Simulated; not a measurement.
# Magnetic state of OsCl4 from several starts, part 2 of 2

A self-consistent run ends on one state, which hangs on the start. Several orders of OsCl4 are therefore started and their energies compared.

Plane-wave spin-polarised DFT; first run at PBEsol with U = 1.2 eV on Os d; each input names its own settings.

So far, largest site moment (μB): step 2 (start 1: ferro +) 1.01; step 3 (start 2: antiferro q=(1/2,1/2,1/2) +−) 1.01; step 4 (start 3: antiferro q=(1/2,1/2,0) +−) 0.989.

## Step 5: Order 4, typed as antiferro q=(0,1/2,0) +−

Level of this step: PBEsol with U = 1.2 eV on Os d; plane-wave spin-polarised DFT, collinear, default PAW files, self-consistent single point.

To compare like with like, the orbital state of the lowest run so far is carried over.

The cell is doubled to 10 atoms to hold this order.

This run holds the same structure in another cell (a 11.497 → 5.749 Å, b 7.929 → 11.497 Å, γ 46.4 → 92.8°).

input.yaml

```yaml
crystal:
  lattice:
    - [3.9645, -4.163, 0.0]
    - [7.929, 8.326, 0.0]
    - [0.0, 0.0, 3.56]
  atoms:
    - { symbol: Os, position: [0.0, 0.0, 0.0], spin: 2.0 }
    - { symbol: Os, position: [0.0, 0.5, 0.0], spin: -2.0 }
    - { symbol: Cl, position: [0.8106, 0.0947, 0.5] }
    - { symbol: Cl, position: [0.8106, 0.5947, 0.5] }
    - { symbol: Cl, position: [0.1894, 0.4053, 0.5] }
    - { symbol: Cl, position: [0.1894, 0.9053, 0.5] }
    - { symbol: Cl, position: [0.2852, 0.1426, 0.0] }
    - { symbol: Cl, position: [0.2852, 0.6426, 0.0] }
    - { symbol: Cl, position: [0.7148, 0.3574, 0.0] }
    - { symbol: Cl, position: [0.7148, 0.8574, 0.0] }
magnetization:
  spin_polarized: true
kpoints:
  mp_grid: { grid: [6, 3, 8] }
hamiltonian:
  xc: pbesol
  hubbard:
    occupation_matrices:
      a0_more:
        matrix:
          - [0.8395, 0.0, 0.0, 0.2113, 0.0]
          - [0.0, 0.9832, 0.0, 0.0, 0.0]
          - [0.0, 0.0, 0.4432, 0.0, 0.0]
          - [0.2113, 0.0, 0.0, 0.6373, 0.0]
          - [0.0, 0.0, 0.0, 0.0, 0.984]
      a0_less:
        matrix:
          - [0.8299, 0.0, 0.0, 0.2218, 0.0]
          - [0.0, 0.3869, 0.0, 0.0, 0.0]
          - [0.0, 0.0, 0.4036, 0.0, 0.0]
          - [0.2218, 0.0, 0.0, 0.617, 0.0]
          - [0.0, 0.0, 0.0, 0.0, 0.361]
    sites:
      - { site: 0, l: d, u_eff: 1.2, starting_ns: [{ spin: up, occupation_matrix: a0_more }, { spin: down, occupation_matrix: a0_less }] }
      - { site: 1, l: d, u_eff: 1.2, starting_ns: [{ spin: up, occupation_matrix: a0_less }, { spin: down, occupation_matrix: a0_more }] }
    projectors: ortho-atomic
scf:
  occupations: { method: fermi_dirac, width: 0.05 }
  lower_state_search: "off"
checkpoint:
  write: ground.run
  compress: false
  write_wavefunctions: false
  write_every: 100000
```

Run with:

```
> dft run input.yaml --threads 4 --pin off --max-ram 8192MiB --backend cpu --events-out ev --progress --plain --runs-dir out
```

Numbers of over 12 decimals in the logs are rounded to 6 here.

What it wrote:

```text
[...]
Crystal: 10 atoms, lattice volume = 235.020 Å³
Basis set: ecut = 420 eV, 4589 PW (Γ)
Bands: 56, of which v1, the nominal top of the filled ones, is band 44 counted from 1 (43 counted from 0)
Symmetry: 4 space group operations
[...]
k-points: 50 of 144
[...]
Starting moments: Σ|m| = 4 μB on 2 of 10 sites
[...]
Free energy (F): -30990.455527 eV
[...]
Internal energy: -30990.455246 eV  (E = F + TS)
E sigma→0 (E₀):  -30990.455386 eV
Entropy (-TS):   -0.000282 eV (-0.028 meV/atom)
Fermi energy:    5.069787 eV
[...]
--- Specified on-site occupations, and those of the state reported ---
  electrons in the specified blocks: 12.9712 specified, 12.9675 found
[...]
Occupation matrices written to <dir>
[key lines of the parts left out:]
SCF converged after 12 iterations
Magnetization: 0.0000 μB (44.0000 up, 44.0000 down)
```

Run time: 11 s. Hardware: 4 threads of Arm Neoverse V2, shared host; peak memory 1.3 GiB; 44 s of CPU time.

The run ends antiferromagnetic, with moments up to 0.999 μB, 2.08 meV an atom below the first run in free energy.

## Step 6: Start 5: antiferro q=(1/2,1/2,1/2) +−

An open shell under U can end in several orbital states, so this order is run again from the occupation matrices of the lowest run so far.

input.yaml, the sections that differ from step 5:

```yaml
crystal:
  lattice:
    - [7.929, -8.326, 0.0]
    - [7.929, 0.0, 0.0]
    - [3.9645, -4.163, 3.56]
  atoms:
    - { symbol: Os, position: [0.0, 0.0, 0.0], spin: 2.0 }
    - { symbol: Os, position: [0.5, 0.0, 0.0], spin: -2.0 }
    - { symbol: Cl, position: [0.0606, 0.1894, 0.5] }
    - { symbol: Cl, position: [0.5606, 0.1894, 0.5] }
    - { symbol: Cl, position: [0.4394, 0.8106, 0.5] }
    - { symbol: Cl, position: [0.9394, 0.8106, 0.5] }
    - { symbol: Cl, position: [0.0, 0.2852, 0.0] }
    - { symbol: Cl, position: [0.5, 0.2852, 0.0] }
    - { symbol: Cl, position: [0.0, 0.7148, 0.0] }
    - { symbol: Cl, position: [0.5, 0.7148, 0.0] }
kpoints:
  mp_grid: { grid: [5, 5, 10] }
# magnetization, hamiltonian, scf, checkpoint: as in step 5
```

What it wrote:

```text
[...]
Crystal: 10 atoms, lattice volume = 235.020 Å³
Basis set: ecut = 420 eV, 4619 PW (Γ)
Bands: 56, of which v1, the nominal top of the filled ones, is band 44 counted from 1 (43 counted from 0)
Symmetry: 8 space group operations
[...]
k-points: 54 of 250
[...]
Starting moments: Σ|m| = 4 μB on 2 of 10 sites
[...]
Free energy (F): -30990.463693 eV
[...]
Internal energy: -30990.463527 eV  (E = F + TS)
E sigma→0 (E₀):  -30990.463610 eV
Entropy (-TS):   -0.000166 eV (-0.017 meV/atom)
Fermi energy:    5.077913 eV
[...]
--- Specified on-site occupations, and those of the state reported ---
  electrons in the specified blocks: 12.9712 specified, 12.9642 found
[...]
Occupation matrices written to <dir>
[key lines of the parts left out:]
SCF converged after 16 iterations
Magnetization: 0.0000 μB (44.0000 up, 44.0000 down)
```

Wall time 17 s (4 threads); peak memory 1.5 GiB.

The run ends antiferromagnetic, with moments up to 1.01 μB, 2.90 meV an atom below the first run in free energy.

It ends on the same state as the earlier run of this order.

## Step 7: Order 6, typed as ferro +

An open shell under U can end in several orbital states, so this order is run again from the occupation matrices of the lowest run so far.

input.yaml

```yaml
crystal:
  lattice:
    - [3.9645, -4.163, 0.0]
    - [3.9645, 4.163, 0.0]
    - [0.0, 0.0, 3.56]
  atoms:
    - { symbol: Os, position: [0.0, 0.0, 0.0], spin: 2.0 }
    - { symbol: Cl, position: [0.8106, 0.1894, 0.5] }
    - { symbol: Cl, position: [0.1894, 0.8106, 0.5] }
    - { symbol: Cl, position: [0.2852, 0.2852, 0.0] }
    - { symbol: Cl, position: [0.7148, 0.7148, 0.0] }
magnetization:
  spin_polarized: true
kpoints:
  mp_grid: { grid: [6, 6, 8] }
hamiltonian:
  xc: pbesol
  hubbard:
    occupation_matrices:
      a0_more:
        matrix:
          - [0.8395, 0.0, 0.0, 0.2113, 0.0]
          - [0.0, 0.9832, 0.0, 0.0, 0.0]
          - [0.0, 0.0, 0.4432, 0.0, 0.0]
          - [0.2113, 0.0, 0.0, 0.6373, 0.0]
          - [0.0, 0.0, 0.0, 0.0, 0.984]
      a0_less:
        matrix:
          - [0.8299, 0.0, 0.0, 0.2218, 0.0]
          - [0.0, 0.3869, 0.0, 0.0, 0.0]
          - [0.0, 0.0, 0.4036, 0.0, 0.0]
          - [0.2218, 0.0, 0.0, 0.617, 0.0]
          - [0.0, 0.0, 0.0, 0.0, 0.361]
    sites:
      - { site: 0, l: d, u_eff: 1.2, starting_ns: [{ spin: up, occupation_matrix: a0_more }, { spin: down, occupation_matrix: a0_less }] }
    projectors: ortho-atomic
scf:
  occupations: { method: fermi_dirac, width: 0.05 }
  lower_state_search: "off"
checkpoint:
  write: ground.run
  compress: false
  write_wavefunctions: false
  write_every: 100000
```

What it wrote:

```text
[...]
Crystal: 5 atoms, lattice volume = 117.510 Å³
Basis set: ecut = 420 eV, 2303 PW (Γ)
Bands: 28, of which v1, the nominal top of the filled ones, is band 22 counted from 1 (21 counted from 0)
Symmetry: 8 space group operations
[...]
k-points: 65 of 288
[...]
Starting moments: Σ|m| = 2 μB on 1 of 5 sites
[...]
Free energy (F): -15495.217351 eV
[...]
Internal energy: -15495.217075 eV  (E = F + TS)
E sigma→0 (E₀):  -15495.217213 eV
Entropy (-TS):   -0.000276 eV (-0.055 meV/atom)
Fermi energy:    5.087640 eV
[...]
--- Specified on-site occupations, and those of the state reported ---
  electrons in the specified blocks: 6.4856 specified, 6.4812 found
[...]
Occupation matrices written to <dir>
[key lines of the parts left out:]
SCF converged after 13 iterations
Magnetization: 1.9993 μB (22.9996 up, 21.0004 down)
```

Elapsed: 6.4 s, on 4 threads; peak memory 0.64 GiB; 24 s of CPU time.

The run ends ferromagnetic, with moments up to 1.01 μB.

It ends on the same state as the earlier run of this order.

## Step 8: Energies of the orders

Lowest of the starts tried; no proof of the ground state. Ranking, by row:

| typed order | final state | order kept | energy over the lowest (meV an atom) | energy (meV a magnetic atom) | largest moment (μB) | net moment (μB a cell) | atoms |
| --- | --- | --- | --- | --- | --- | --- | --- |
| antiferro q=(1/2,1/2,0) +- | antiferromagnetic | yes | 0 | 0 | 0.989 | 0 | 10 |
| antiferro q=(1/2,1/2,1/2) +- | antiferromagnetic | yes | 0.485 | 2.426 | 1.008 | 0 | 10 |
| antiferro q=(0,1/2,0) +- | antiferromagnetic | yes | 1.302 | 6.509 | 0.999 | 0 | 10 |
| ferro + | ferromagnetic | yes | 3.384 | 16.92 | 1.012 | 1.999 | 5 |

## Step 9: Check by the couplings

Couplings from a run on the lowest state (constrained moments), the nearest shells, then any above a tenth of the largest J:

```csv
pair,distance (Å),mean J (meV),range within the shell (meV)
Os–Os,3.56,-1.81,0
Os–Os,5.75,-0.854,0
Os–Os,6.76,-0.548,0
Os–Os,7.12,-0.588,0
Os–Os,7.93,-0.332,0
Os–Os,8.33,-0.00222,0
Os–Os,8.69,-0.00512,0
Os–Os,9.06,0.00738,0
```

With E = −Σ J e·e over ordered pairs, summed pair by pair out to 10.96 Å, the orders cost (meV a magnetic atom):

```csv
typed order,self-consistent,from the couplings
"antiferro q=(1/2,1/2,0) +-",0.0,0.0
"antiferro q=(1/2,1/2,1/2) +-",2.4,1.5
"antiferro q=(0,1/2,0) +-",6.5,6.4
ferro +,16.9,15.4
```

## Step 10: Outcome

| Item | Value |
| --- | --- |
| lowest state found | antiferromagnetic (typed antiferro q=(1/2,1/2,0) +−) |
| largest site moment in that state | 0.989 μB |
| net moment a cell in that state | 0 μB |
| next state | antiferromagnetic, 2.43 meV a magnetic atom higher |

In words: Of the runs that finished, the antiferromagnetic state from the start «antiferro q=(1/2,1/2,0) +−» lies lowest, with moments up to 0.989 μB, 2.4 meV a magnetic atom below the next, another antiferromagnetic state. The moments on Os change by no more than 3 % between the orders, so they keep their size. A coupling run on the lowest state with moments reads a negative rotation (-3.7 meV a cell at q = (0.00, 0.00, 0.25) of its cell, a point of a coarse mesh), so another order, collinear or not, may lie lower; for orders in the ranking the self-consistent energies outweigh this reading. The couplings rank the orders as the self-consistent runs do; the largest miss is 1.51 meV, on an order at 16.9 meV.

**Limits.** The k meshes of the cells are not all equivalent, which blurs small differences. Only 4 distinct collinear end states were compared; further patterns, canted and longer-period orders are not in the ranking. The cell is a database entry; whether it is the phase that this substance takes at low temperature was not checked, so the results belong to this structure alone. The self-consistent state leaves out spin–orbit coupling, though moments sit on 4d or 5d atoms. The program's own search for lower states was off in the run that this rests on.

[Logs and program files are shortened in this print: banners, set-up blocks, solver, clock and traceback lines can be left out without a mark of their own.]

[Logs are printed without paths, hosts, clocks, repeated set-up lines and the standing remarks that a program may print on its own settings, such as how far it seeks lower states.]

[Hosts, paths, dates, database ids (printed as entryN), source tags and the programs' standing remarks are cut or masked in the printed files.]

[Where a cell is said to come from a database of computed structures, the database is the Materials Project.]
